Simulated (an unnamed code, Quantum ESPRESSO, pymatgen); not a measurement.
**Mo3Os: a ladder of relaxations against experiment**

The experiment: a structure determination of Mo3Os (Journal of Low Temperature Physics 57 529 1984; from the Crystallography Open Database) gives coordinates of symmetry Pm-3n and, in the standard setting, a = 4.9680 Å; the temperature isn't stated. Of 1 other database entry left by a screen for date, conditions and known doubts (one for each paper, copies merged, outliers from papers on other subjects dropped), 1 agrees within 0.3 % on the edges; its volume differs by +0.1 %. The calculations give a static lattice, without the thermal and zero-point expansion that the measured cell holds, so a cell somewhat smaller than measured can be the better one. How near does each level of theory come, and at what cost?

Method: plane-wave DFT, scalar-relativistic, without spin-orbit coupling; levels PBEsol, LDA, r2SCAN, r2SCAN+rVV10 and PBEsol-D3(BJ), program as each step says, in the unnamed code.

## Step 1: The structure

It takes space group Pm-3n (No. 223, cubic). The conventional cell has a = 4.968 Å, b = 4.968 Å, c = 4.968 Å, α = 90.00°, β = 90.00°, γ = 90.00°. Nearest to Mo lie 2 Mo at 2.48 Å and 4 Os at 2.78 Å. Os has 12 Mo at 2.78 Å nearest. Farther neighbours are not listed.

## Step 2: PBEsol, the base run

PBEsol is the base level; it sets the cell against which the other runs are read. The cutoff is 420 eV.

File input.yaml:

```yaml
crystal:
  lattice:
    - [4.968, 0.0, 0.0]
    - [0.0, 4.968, 0.0]
    - [0.0, 0.0, 4.968]
  atoms:
    - { symbol: Mo, position: [0.25, 0.0, 0.5] }
    - { symbol: Mo, position: [0.5, 0.75, 0.0] }
    - { symbol: Mo, position: [0.75, 0.0, 0.5] }
    - { symbol: Mo, position: [0.5, 0.25, 0.0] }
    - { symbol: Mo, position: [0.0, 0.5, 0.75] }
    - { symbol: Mo, position: [0.0, 0.5, 0.25] }
    - { symbol: Os, position: [0.0, 0.0, 0.0] }
    - { symbol: Os, position: [0.5, 0.5, 0.5] }
kpoints:
  mp_grid: { grid: [7, 7, 7] }
scf:
  occupations: { method: fermi_dirac, width: 0.05 }
hamiltonian:
  xc: pbesol
  pseudopotentials: { kind: paw, paw: { folder: soft_1 }, xc_functional: pbe }
relax:
  f_tol: 0.01
  max_steps: 60
  cell: { stress_tol: 0.02 }
output:
  forces: true
  stress: true
  write_density: true
  write_potential: true
  elf: true
  volumetric_format: npy
```

Launch:

```console
dft run input.yaml --threads 4 --pin off --max-ram 16384MiB --backend cpu --events-out ev --progress --plain --runs-dir out
```

Numbers of over 12 decimals in the logs are rounded to 6 here.

Output:

```text
Engine: dft, aarch64-unknown-linux-gnu
Pseudopotentials: kind: paw
Pseudopotential: Mo, paw, valence charge 14, recommended cutoff 420 eV (normal), soft_1/Mo.paw
Pseudopotential: Os, paw, valence charge 16, recommended cutoff 420 eV (normal), soft_1/Os.paw
Functional definition: PBEsol
  exchange = pbesol_x
  correlation = pbesol_c
Crystal: 8 atoms, lattice volume = 122.615 Å³
Basis set: ecut = 420 eV, 2373 PW (Γ), exchange–correlation on 72×72×72 points (8 copies of the dense FFT grid, shifted against one another)
Bands: 70, of which v1, the nominal top of the filled ones, is band 58 counted from 1 (57 counted from 0)
Symmetry: 48 space group operations
Space group: Pm-3n (ITA 223), of the structure as read, at distance tolerance 5.0e-5 Å
k-points: 20 of 343
Non-local potential: Mo, projectors of the file, l = 0: 3, l = 1: 2, l = 2: 2, l = 3: 1
Non-local potential: Os, projectors of the file, l = 0: 3, l = 1: 2, l = 2: 2, l = 3: 1
PAW form: soft (Blöchl's): semilocal exchange-correlation on the pseudo side does not see the compensation charge
PAW frozen core: Mo, regenerated for the run's functional, and the local potential with it (the file was generated under x = pbe(κ = 0.804, μ = 0.219515), c = pbe(β = 0.066725))
PAW frozen core: Os, regenerated for the run's functional, and the local potential with it (the file was generated under x = pbe(κ = 0.804, μ = 0.219515), c = pbe(β = 0.066725))
PAW one-centre angular grid: Mo, 590 points (default); XC on 64 Gauss nodes
PAW one-centre angular grid: Os, 590 points (default); XC on 64 Gauss nodes
Initial density: superposition of atomic densities (chi_scale 0.1, normalization cell, long waves kept (reshape's long-wave potential 0.00 eV rms))
Initial wavefunctions: pseudopotential atomic-orbital guess
Functional: x = pbesol(κ = 0.804, μ = 0.123457), c = pbesol(β = 0.046)
SCF iter   1: F=—  HF=-51895.867512 eV  |F-HF|=—  |Δ(HF+E_count)|=         —  Δρ=1.16e-1  dr2=2.32e1  ethr=3.10e-3  ⟨swp⟩=5.0  Hψ=4261  notcnv=0
preconditioner: auto → Kerker (q_TF=auto, 2.703 Å⁻¹)  [metal: Δε(μ)=0.029 eV  Ē_g=5.326 eV  σ=0.050 eV  W_gap=0.14  n_scr=32 (ndim 8)  ℏωp=24.2 eV  f_vac=0.000  D(μ)=7.96/eV (n_scr^D=80)]
SCF iter   2: F=—  HF=-51891.301168 eV  |F-HF|=—  |Δ(HF+E_count)|=    4.57e0  Δρ=6.32e-2  dr2=6.53e0  ethr=3.10e-3  ⟨swp⟩=2.0  Hψ=2560  notcnv=0  defer=50
SCF iter   3: F=—  HF=-51889.639949 eV  |F-HF|=—  |Δ(HF+E_count)|=    1.66e0  Δρ=9.37e-3  dr2=7.69e-2  ethr=3.10e-3  ⟨swp⟩=2.8  Hψ=2485  notcnv=0  defer=50
SCF iter   4: F=—  HF=-51889.638251 eV  |F-HF|=—  |Δ(HF+E_count)|=   1.70e-3  Δρ=2.92e-3  dr2=1.91e-2  ethr=6.63e-5  ⟨swp⟩=3.5  Hψ=2923  notcnv=0  defer=39
SCF iter   5: F=—  HF=-51889.635769 eV  |F-HF|=—  |Δ(HF+E_count)|=   2.48e-3  Δρ=7.40e-4  dr2=1.21e-3  ethr=1.64e-5  ⟨swp⟩=1.9  Hψ=1561  notcnv=0  defer=39
SCF iter   6: F=—  HF=-51889.635582 eV  |F-HF|=—  |Δ(HF+E_count)|=   1.87e-4  Δρ=7.20e-5  dr2=8.28e-6  ethr=1.04e-6  ⟨swp⟩=2.0  Hψ=1852  notcnv=0  defer=39
SCF iter   7: F=—  HF=-51889.635567 eV  |F-HF|=—  |Δ(HF+E_count)|=   1.49e-5  Δρ=5.68e-6  dr2=3.03e-8  ethr=8.62e-11  ⟨swp⟩=6.0  Hψ=8647  notcnv=0
SCF iter   8: F=-51889.635567 eV  HF=-51889.635567 eV  |F-HF|=3.58e-9  |Δ(HF+E_count)|=   4.92e-9  Δρ=1.37e-6  dr2=4.46e-9  ethr=2.61e-11  ⟨swp⟩=4.9  Hψ=7168  notcnv=0
SCF 1 converged in 8 iterations: F = -51889.635567 eV  dr2 = 4.46e-9
  greatest PAW one-centre occupation: 1.000 electrons in one spin orbital (limit 2), on the Os atom at site 7 (counted from 0), in its partial waves of l = 0
relax step   1: F+E_penalty+E_count = -51889.63556688 eV  Δ(F+E_penalty+E_count) = +0.000e0 eV  max|allowed force component| = 2.186e-18 eV/Å  Δτ_max = 0.0000 Å  P = -4.654 GPa  Ω = 122.615 Å³  (8 SCF iters, dr2 threshold 1.00e-7 eV, accepted)
[...]
relax step   2: F+E_penalty+E_count = -51889.51719120 eV  Δ(F+E_penalty+E_count) = +1.184e-1 eV  max|allowed force component| = 3.551e-17 eV/Å  Δτ_max = 0.0000 Å  P = +11.759 GPa  Ω = 116.579 Å³  energy of the carried Pulay correction = +1.541e-3 eV  (6 SCF iters, dr2 threshold 8.00e-7 eV, rejected (line search))
[...]
relax step   3: F+E_penalty+E_count = -51889.66366320 eV  Δ(F+E_penalty+E_count) = -2.810e-2 eV  max|allowed force component| = 1.753e-17 eV/Å  Δτ_max = 0.0000 Å  P = -0.282 GPa  Ω = 120.841 Å³  energy of the carried Pulay correction = +4.450e-4 eV  (8 SCF iters, accepted)
[...]
relax step   4: F+E_penalty+E_count = -51889.66378817 eV  Δ(F+E_penalty+E_count) = -1.250e-4 eV  max|allowed force component| = 2.718e-17 eV/Å  Δτ_max = 0.0000 Å  P = +0.008 GPa  Ω = 120.729 Å³  energy of the carried Pulay correction = +4.735e-4 eV  (6 SCF iters, dr2 threshold 1.99e-7 eV, accepted)
[...]
relax step   5: F+E_penalty+E_count = -51889.66334436 eV  Δ(F+E_penalty+E_count) = +4.438e-4 eV  max|allowed force component| = 2.725e-17 eV/Å  Δτ_max = 0.0000 Å  P = +0.009 GPa  Ω = 120.729 Å³  stress off target by 9.12e-3 GPa  SCF on the basis re-selected at this cell (its energy is not comparable with the rows above)  (8 SCF iters)
basis re-selected at this cell: Δ(F+E_penalty+E_count) = +4.438e-4 eV, ΔP = +0.002 GPa vs the last step (what re-selecting the basis moved, of the pressure what is left beyond the Pulay correction that the steps carried, after the strain that the cell walked since its last selection, with what the two solves' SCF thresholds leave and, on support functions, any second-order correction that the steps lacked; it is no m [...]
SCF converged after 8 iterations
Free energy (F): -51889.663344 eV
Harris-Foulkes:  -51889.663344 eV  (|F-HF|=2.18e-11)
Internal energy: -51889.604584 eV  (E = F + TS)
E sigma→0 (E₀):  -51889.633964 eV
Entropy (-TS):   -0.058761 eV (-7.345 meV/atom)
Fermi energy:    22.203215 eV
--- Per-component energies (eV) ---
  E_band       = -479.114653
  E_kinetic    = 3520.863696
  E_local      = -6559.917719  (includes V_loc(G=0)·N_el)
  E_nonlocal   = 1298.807632
  E_hartree    = 2270.382006
  E_xc         = -1518.620935
  E_vxc        = -1810.146724  (∫ρ·V_xc dr)
  E_paw        = -36755.464093  (= ΣΔE_a)
  E_vpaw       = -1469.486693  (= ΣTr[D̂ρ^β])
  E_aug_tail   = 0.001143  (compensation charges beyond the density's cutoff)
  E_ewald      = -14147.408108
  E_core_change = 1.751795  (= ΣΔE_core)
  E_smearing   = -0.058761  (= −TS)
  E_closure    = -0.000000  (closes the sum)
  Σ components = -51889.663344   (vs F -51889.663344, Δ=0.00e0)
--- Forces (eV/Å), atoms counted from 1 ---
  atom   1  Mo    -0.00000000    -0.00000000    -0.00000000
  atom   2  Mo    -0.00000000    -0.00000000     0.00000000
  atom   3  Mo     0.00000000     0.00000000     0.00000000
  atom   4  Mo     0.00000000     0.00000000    -0.00000000
  atom   5  Mo    -0.00000000    -0.00000000    -0.00000000
  atom   6  Mo     0.00000000     0.00000000     0.00000000
  atom   7  Os    -0.00000000     0.00000000     0.00000000
  atom   8  Os     0.00000000     0.00000000     0.00000000
  max |Σ_I F_I| component: 2.31e-18 eV/Å
--- Stress (GPa, compression-positive) ---
        0.009125      -0.000000       0.000000
       -0.000000       0.009125      -0.000000
        0.000000      -0.000000       0.009125
  P = ⅓ Tr σ = 0.0091 GPa (0.091 kbar)
--- Band table (eV; the first three rows and the last of 20) ---
  k-point 0: bands = [... 54 lower, 20.7616, 20.7616, 20.7616, 22.7154, 22.7154, 22.7154, 22.7524, 22.7524, ... 8 higher]
  k-point 1: bands = [... 54 lower, 20.6164, 21.0612, 21.0612, 22.1431, 22.6463, 22.6463, 22.6956, 22.7847, ... 8 higher]
  k-point 2: bands = [... 54 lower, 21.0387, 21.2506, 21.2506, 21.5248, 22.3720, 22.3720, 22.6082, 22.9191, ... 8 higher]
  k-point 19: bands = [... 54 lower, 21.4598, 21.4598, 22.2257, 22.2257, 22.7048, 23.2383, 23.5225, 23.5225, ... 8 higher]
--- Relaxed structure (4 steps of the walk, 3 accepted, 1 SCFs on fresh bases) ---
  F+E_penalty+E_count = -51889.66334436 eV   max|allowed force component| = 2.725e-17 eV/Å   (the final SCF, on the basis selected at the relaxed cell)
  cell:  # Å, volume = 120.7286 Å³
    - [4.942387, 0, 0]
    - [0, 4.942387, 0.0]
    - [0, 0.0, 4.942387]
  atoms:
    - { symbol: Mo, position: [0.25, 0, 0.5] }
    - { symbol: Mo, position: [0.5, 0.75, 0] }
    - { symbol: Mo, position: [0.75, 0, 0.5] }
    - { symbol: Mo, position: [0.5, 0.25, 0] }
    - { symbol: Mo, position: [0, 0.5, 0.75] }
    - { symbol: Mo, position: [0, 0.5, 0.25] }
    - { symbol: Os, position: [0, 0, 0] }
    - { symbol: Os, position: [0.5, 0.5, 0.5] }
```

Elapsed: 18 s, on 4 threads of Arm Neoverse V1, shared host; peak memory 0.61 GiB; 64 s of CPU time.

The PAW files were generated with PBE; the program regenerates their frozen core and local potential for this functional.

Relaxation path:

| step | energy less that of the first step (eV) | largest force component (eV/Å) | pressure (GPa) | volume (Å³) |
| --- | --- | --- | --- | --- |
| 1 | 0.0000 | 0.0000 | -4.65 | 122.62 |
| 2 | 0.1184 | 0.0000 | 11.76 | 116.58 |
| 3 | -0.0281 | 0.0000 | -0.28 | 120.84 |
| 4 | -0.0282 | 0.0000 | 0.01 | 120.73 |
| 5* | -0.0278 | 0.0000 | 0.01 | 120.73 |

Relaxation steps marked * repeat the geometry before them on a plane-wave basis chosen anew for their cell, so energy and pressure can jump there. Relaxation step 2 was tried and not accepted.

Forces are held to the 48 operations that the run works with; a distortion that breaks them can't arise in this run.

| conventional cell, symmetrised | before | after | change |
| --- | --- | --- | --- |
| a (Å) | 4.968 | 4.942 | -0.5 % |
| b (Å) | 4.968 | 4.942 | -0.5 % |
| c (Å) | 4.968 | 4.942 | -0.5 % |
| volume (Å³/atom) | 15.33 | 15.09 | -1.5 % |

The relaxed structure:

```
Mo Os
1.0
     4.94239    0.00000    0.00000
     0.00000    4.94239    0.00000
     0.00000    0.00000    4.94239
Mo Os
6 2
Direct
  0.25000 0.00000 0.50000
  0.50000 0.75000 0.00000
  0.75000 0.00000 0.50000
  0.50000 0.25000 0.00000
  0.00000 0.50000 0.75000
  0.00000 0.50000 0.25000
  0.00000 0.00000 0.00000
  0.50000 0.50000 0.50000
```

Conventional cell: a = 4.9424 Å (-0.52 %); volume 15.091 Å³ an atom.

PBEsol: volume error -1.5 %.

Valence density in the ac plane at fractional y = 0.000, with atoms of Mo and Os within 0.2 Å of it. It is the smooth field of the valence electrons, not physical close to the nuclei.

Values in e/Å³, 14 rows by 14 columns, each cell a mean:
```
7.6 5.3 1.9 0.5 0.4 0.4 0.5 0.5 0.4 0.4 0.4 0.9 3.2 6.7
3.8 2.4 0.9 0.4 0.3 0.3 0.4 0.4 0.3 0.3 0.3 0.5 1.4 3.2
1.0 0.7 0.5 0.3 0.3 0.3 0.3 0.3 0.3 0.3 0.3 0.4 0.5 0.9
0.4 0.4 0.4 0.5 0.4 0.3 0.3 0.3 0.3 0.4 0.5 0.5 0.4 0.4
0.4 0.5 1.1 1.8 1.6 0.7 0.4 0.3 0.5 1.1 1.8 1.6 0.8 0.4
0.5 1.2 3.4 5.4 4.9 2.2 0.7 0.5 1.1 3.5 5.5 4.8 2.3 0.7
0.6 1.9 5.1 6.9 6.6 3.5 1.1 0.7 1.8 5.2 7.0 6.5 3.7 1.1
0.6 1.6 4.4 6.4 5.9 3.0 0.9 0.6 1.5 4.5 6.4 5.8 3.1 0.9
0.4 0.8 2.0 3.4 3.0 1.3 0.5 0.4 0.7 2.0 3.4 2.9 1.4 0.5
0.4 0.4 0.6 0.8 0.7 0.4 0.3 0.3 0.3 0.5 0.8 0.7 0.5 0.4
0.6 0.5 0.4 0.3 0.3 0.3 0.3 0.3 0.3 0.3 0.3 0.4 0.4 0.5
2.3 1.4 0.6 0.4 0.3 0.3 0.3 0.3 0.3 0.3 0.3 0.4 0.9 1.9
6.2 4.0 1.4 0.5 0.3 0.3 0.4 0.4 0.4 0.3 0.4 0.7 2.4 5.3
8.4 6.2 2.3 0.6 0.4 0.4 0.5 0.6 0.5 0.4 0.4 1.0 3.8 7.6
```
Columns run along a (4.9 Å), rows up along c (4.9 Å). Atoms in or near the plane, at fractional coordinates: Mo at (0.25, 0.50), Mo at (0.75, 0.50), Os at (0.00, 0.00).

ELF in the ac plane at fractional y = 0.000, with atoms of Mo and Os within 0.2 Å of it. It is the smooth field of the valence electrons, not physical close to the nuclei.

Values, 14 rows by 14 columns, each cell a mean:
```
0.54 0.58 0.42 0.34 0.42 0.34 0.30 0.30 0.31 0.38 0.39 0.34 0.51 0.58
0.55 0.46 0.33 0.36 0.44 0.38 0.34 0.33 0.35 0.41 0.42 0.33 0.38 0.52
0.36 0.33 0.34 0.37 0.38 0.38 0.40 0.41 0.40 0.38 0.38 0.35 0.33 0.35
0.38 0.34 0.29 0.27 0.24 0.26 0.38 0.43 0.32 0.23 0.25 0.28 0.31 0.37
0.35 0.27 0.37 0.53 0.49 0.28 0.28 0.33 0.24 0.37 0.54 0.48 0.30 0.29
0.30 0.40 0.64 0.69 0.71 0.56 0.32 0.30 0.40 0.67 0.70 0.69 0.55 0.31
0.32 0.53 0.67 0.47 0.57 0.67 0.40 0.32 0.52 0.69 0.47 0.57 0.67 0.40
0.30 0.47 0.67 0.60 0.65 0.63 0.37 0.31 0.47 0.69 0.60 0.64 0.62 0.36
0.31 0.30 0.51 0.68 0.65 0.41 0.28 0.30 0.29 0.54 0.69 0.63 0.41 0.28
0.40 0.31 0.27 0.32 0.28 0.22 0.33 0.39 0.26 0.23 0.31 0.30 0.27 0.35
0.34 0.34 0.34 0.32 0.30 0.34 0.41 0.44 0.38 0.32 0.31 0.33 0.34 0.34
0.46 0.39 0.32 0.38 0.43 0.39 0.37 0.36 0.37 0.42 0.42 0.34 0.34 0.43
0.58 0.55 0.38 0.34 0.43 0.35 0.31 0.31 0.32 0.40 0.41 0.33 0.46 0.58
0.45 0.58 0.46 0.34 0.41 0.33 0.30 0.31 0.31 0.38 0.39 0.36 0.55 0.54
```
Columns run along a (4.9 Å), rows up along c (4.9 Å). Atoms in or near the plane, at fractional coordinates: Mo at (0.25, 0.50), Mo at (0.75, 0.50), Os at (0.00, 0.00).

## Step 3: LDA

LDA binds too strongly as a rule, so it should give a small cell.

input.yaml: that of step 2 with these lines changed.

```diff
@@ -19,3 +19,3 @@
 hamiltonian:
-  xc: pbesol
+  xc: lda
   pseudopotentials: { kind: paw, paw: { folder: soft_1 }, xc_functional: pbe }
@@ -28,5 +28 @@
   stress: true
-  write_density: true
-  write_potential: true
-  elf: true
-  volumetric_format: npy
```

Output:

```text
[...]
Crystal: 8 atoms, lattice volume = 122.615 Å³
Basis set: ecut = 420 eV, 2373 PW (Γ)
Bands: 70, of which v1, the nominal top of the filled ones, is band 58 counted from 1 (57 counted from 0)
Symmetry: 48 space group operations
[...]
k-points: 20 of 343
[...]
cell:  # Å, volume = 118.7964 Å³
    - [4.915878, 0, 0]
    - [0, 4.915878, 0.0]
    - [0, 0.0, 4.915878]
  atoms:
    - { symbol: Mo, position: [0.25, 0, 0.5] }
    - { symbol: Mo, position: [0.5, 0.75, 0] }
    - { symbol: Mo, position: [0.75, 0, 0.5] }
    - { symbol: Mo, position: [0.5, 0.25, 0] }
    - { symbol: Mo, position: [0, 0.5, 0.75] }
    - { symbol: Mo, position: [0, 0.5, 0.25] }
    - { symbol: Os, position: [0, 0, 0] }
    - { symbol: Os, position: [0.5, 0.5, 0.5] }
[key lines of the parts left out:]
SCF converged after 8 iterations
Free energy (F): -51296.378714 eV
Fermi energy:    22.461291 eV
P = ⅓ Tr σ = 0.0003 GPa (0.003 kbar)
```

The job ended after 18 s (4 threads; peak memory 0.59 GiB).

Conventional cell: a = 4.9159 Å (-1.05 %); volume 14.850 Å³ an atom.

LDA: volume error -3.1 %, against -1.5 % for PBEsol; the edges move by 0.54 % at most.

## Step 4: r2SCAN

The meta-GGA r2SCAN adds the kinetic-energy density and is more flexible than a GGA; it wants a higher cutoff. The cutoff is 500 eV.

input.yaml: that of step 3 with these lines changed.

```diff
@@ -19,4 +19,4 @@
 hamiltonian:
-  xc: lda
-  pseudopotentials: { kind: paw, paw: { folder: soft_1 }, xc_functional: pbe }
+  xc: r2scan
+  pseudopotentials: { kind: paw, paw: { folder: soft_1 } }
 relax:
```

Output:

```text
[...]
Crystal: 8 atoms, lattice volume = 122.615 Å³
Basis set: ecut = 500 eV, 3119 PW (Γ), exchange–correlation on 160×160×160 points (64 copies of the dense FFT grid, shifted against one another)
Bands: 70, of which v1, the nominal top of the filled ones, is band 58 counted from 1 (57 counted from 0)
Symmetry: 48 space group operations
[...]
k-points: 20 of 343
[...]
cell:  # Å, volume = 122.6886 Å³
    - [4.968989, 0.0, 0.0]
    - [0.0, 4.968989, 0.0]
    - [0.0, 0.0, 4.968989]
  atoms:
    - { symbol: Mo, position: [0.25, 0, 0.5] }
    - { symbol: Mo, position: [0.5, 0.75, 0] }
    - { symbol: Mo, position: [0.75, 0, 0.5] }
    - { symbol: Mo, position: [0.5, 0.25, 0] }
    - { symbol: Mo, position: [0, 0.5, 0.75] }
    - { symbol: Mo, position: [0, 0.5, 0.25] }
    - { symbol: Os, position: [0, 0, 0] }
    - { symbol: Os, position: [0.5, 0.5, 0.5] }
[key lines of the parts left out:]
SCF converged after 4 iterations
Free energy (F): -52603.397170 eV
Fermi energy:    21.890669 eV
P = ⅓ Tr σ = -0.0002 GPa (-0.002 kbar)
```

The job ended after 24 s (4 threads; peak memory 0.89 GiB; 94 s of CPU time).

The PAW files were generated with PBE; the program regenerates their frozen core for this functional.

Conventional cell: a = 4.9690 Å (+0.02 %); volume 15.336 Å³ an atom.

r2SCAN: volume error +0.1 %, against -1.5 % for PBEsol; the edges move by 0.54 % at most.

## Step 5: PBEsol (QE, GBRV)

Another program, Quantum ESPRESSO, with other potentials tests how much of the PBEsol result belongs to the implementation.

File pw.in:

```
&control
  calculation = 'vc-relax'
  pseudo_dir = './'
  outdir = './tmp'
  disk_io = 'none'
  tstress = .true.
  tprnfor = .true.
  forc_conv_thr = 3.89e-04
  etot_conv_thr = 1.0e-4
  nstep = 60
/
&system
  ibrav = 0
  nat = 8
  ntyp = 2
  ecutwfc = 40
  ecutrho = 240
  occupations = 'smearing'
  smearing = 'fd'
  degauss = 0.00367
/
&electrons
  conv_thr = 4.0e-08
  mixing_beta = 0.4
  electron_maxstep = 120
/
&ions
/
&cell
  press_conv_thr = 0.15
/
ATOMIC_SPECIES
  Mo 95.950 mo_pbesol_v1.uspp.F.UPF
  Os 190.230 os_pbesol_v1.2.uspp.F.UPF
CELL_PARAMETERS angstrom
  4.96800000 0.00000000 0.00000000
  0.00000000 4.96800000 0.00000000
  0.00000000 0.00000000 4.96800000
ATOMIC_POSITIONS crystal
  Mo 0.25000000 0.00000000 0.50000000
  Mo 0.50000000 0.75000000 0.00000000
  Mo 0.75000000 0.00000000 0.50000000
  Mo 0.50000000 0.25000000 0.00000000
  Mo 0.00000000 0.50000000 0.75000000
  Mo 0.00000000 0.50000000 0.25000000
  Os 0.00000000 0.00000000 0.00000000
  Os 0.50000000 0.50000000 0.50000000
K_POINTS automatic
  7 7 7 0 0 0
```

Launch:

```console
OMP_NUM_THREADS=1 mpirun -n 4 pw.x -nk 4 -in pw.in > pw.x.log
```

Output:

```text
Program PWSCF v.7.5 starts

     This program is part of the open-source Quantum ESPRESSO suite
     for quantum simulation of materials; please cite
         "P. Giannozzi et al., J. Phys.:Condens. Matter 21 395502 (2009);
         "P. Giannozzi et al., J. Phys.:Condens. Matter 29 465901 (2017);
         "P. Giannozzi et al., J. Chem. Phys. 152 154105 (2020);
          URL
     in publications or presentations arising from this work. More details at

[...]
0.00000000   0.00000211   0.00000000            0.00        0.31        0.00
   0.00000000   0.00000000   0.00000211            0.00        0.00        0.31

     Message from routine punch:
     Nothing written, as per user request (disk_io='none')

     [... timings left out ...]
=------------------------------------------------------------------------------=
   JOB DONE.
=------------------------------------------------------------------------------=
[key lines of the parts left out:]
!    total energy              =   -1233.18078666 Ry
the Fermi energy is    22.5747 ev
convergence has been achieved in  15 iterations
```

Conventional cell: a = 4.9394 Å (-0.58 %); volume 15.063 Å³ an atom.

PBEsol (QE, GBRV): volume error -1.7 %, against -1.5 % for PBEsol; the edges move by 0.06 % at most.

(Part 1 of 2 ends here.)

[Logs are printed without paths, hosts, clocks, repeated set-up lines and the standing remarks that a program may print on its own settings, such as how far it seeks lower states.]

[Hosts, paths, dates, database ids (printed as entryN), source tags and the programs' standing remarks are cut or masked in the printed files.]

[Quantum ESPRESSO's closing line is left out.]
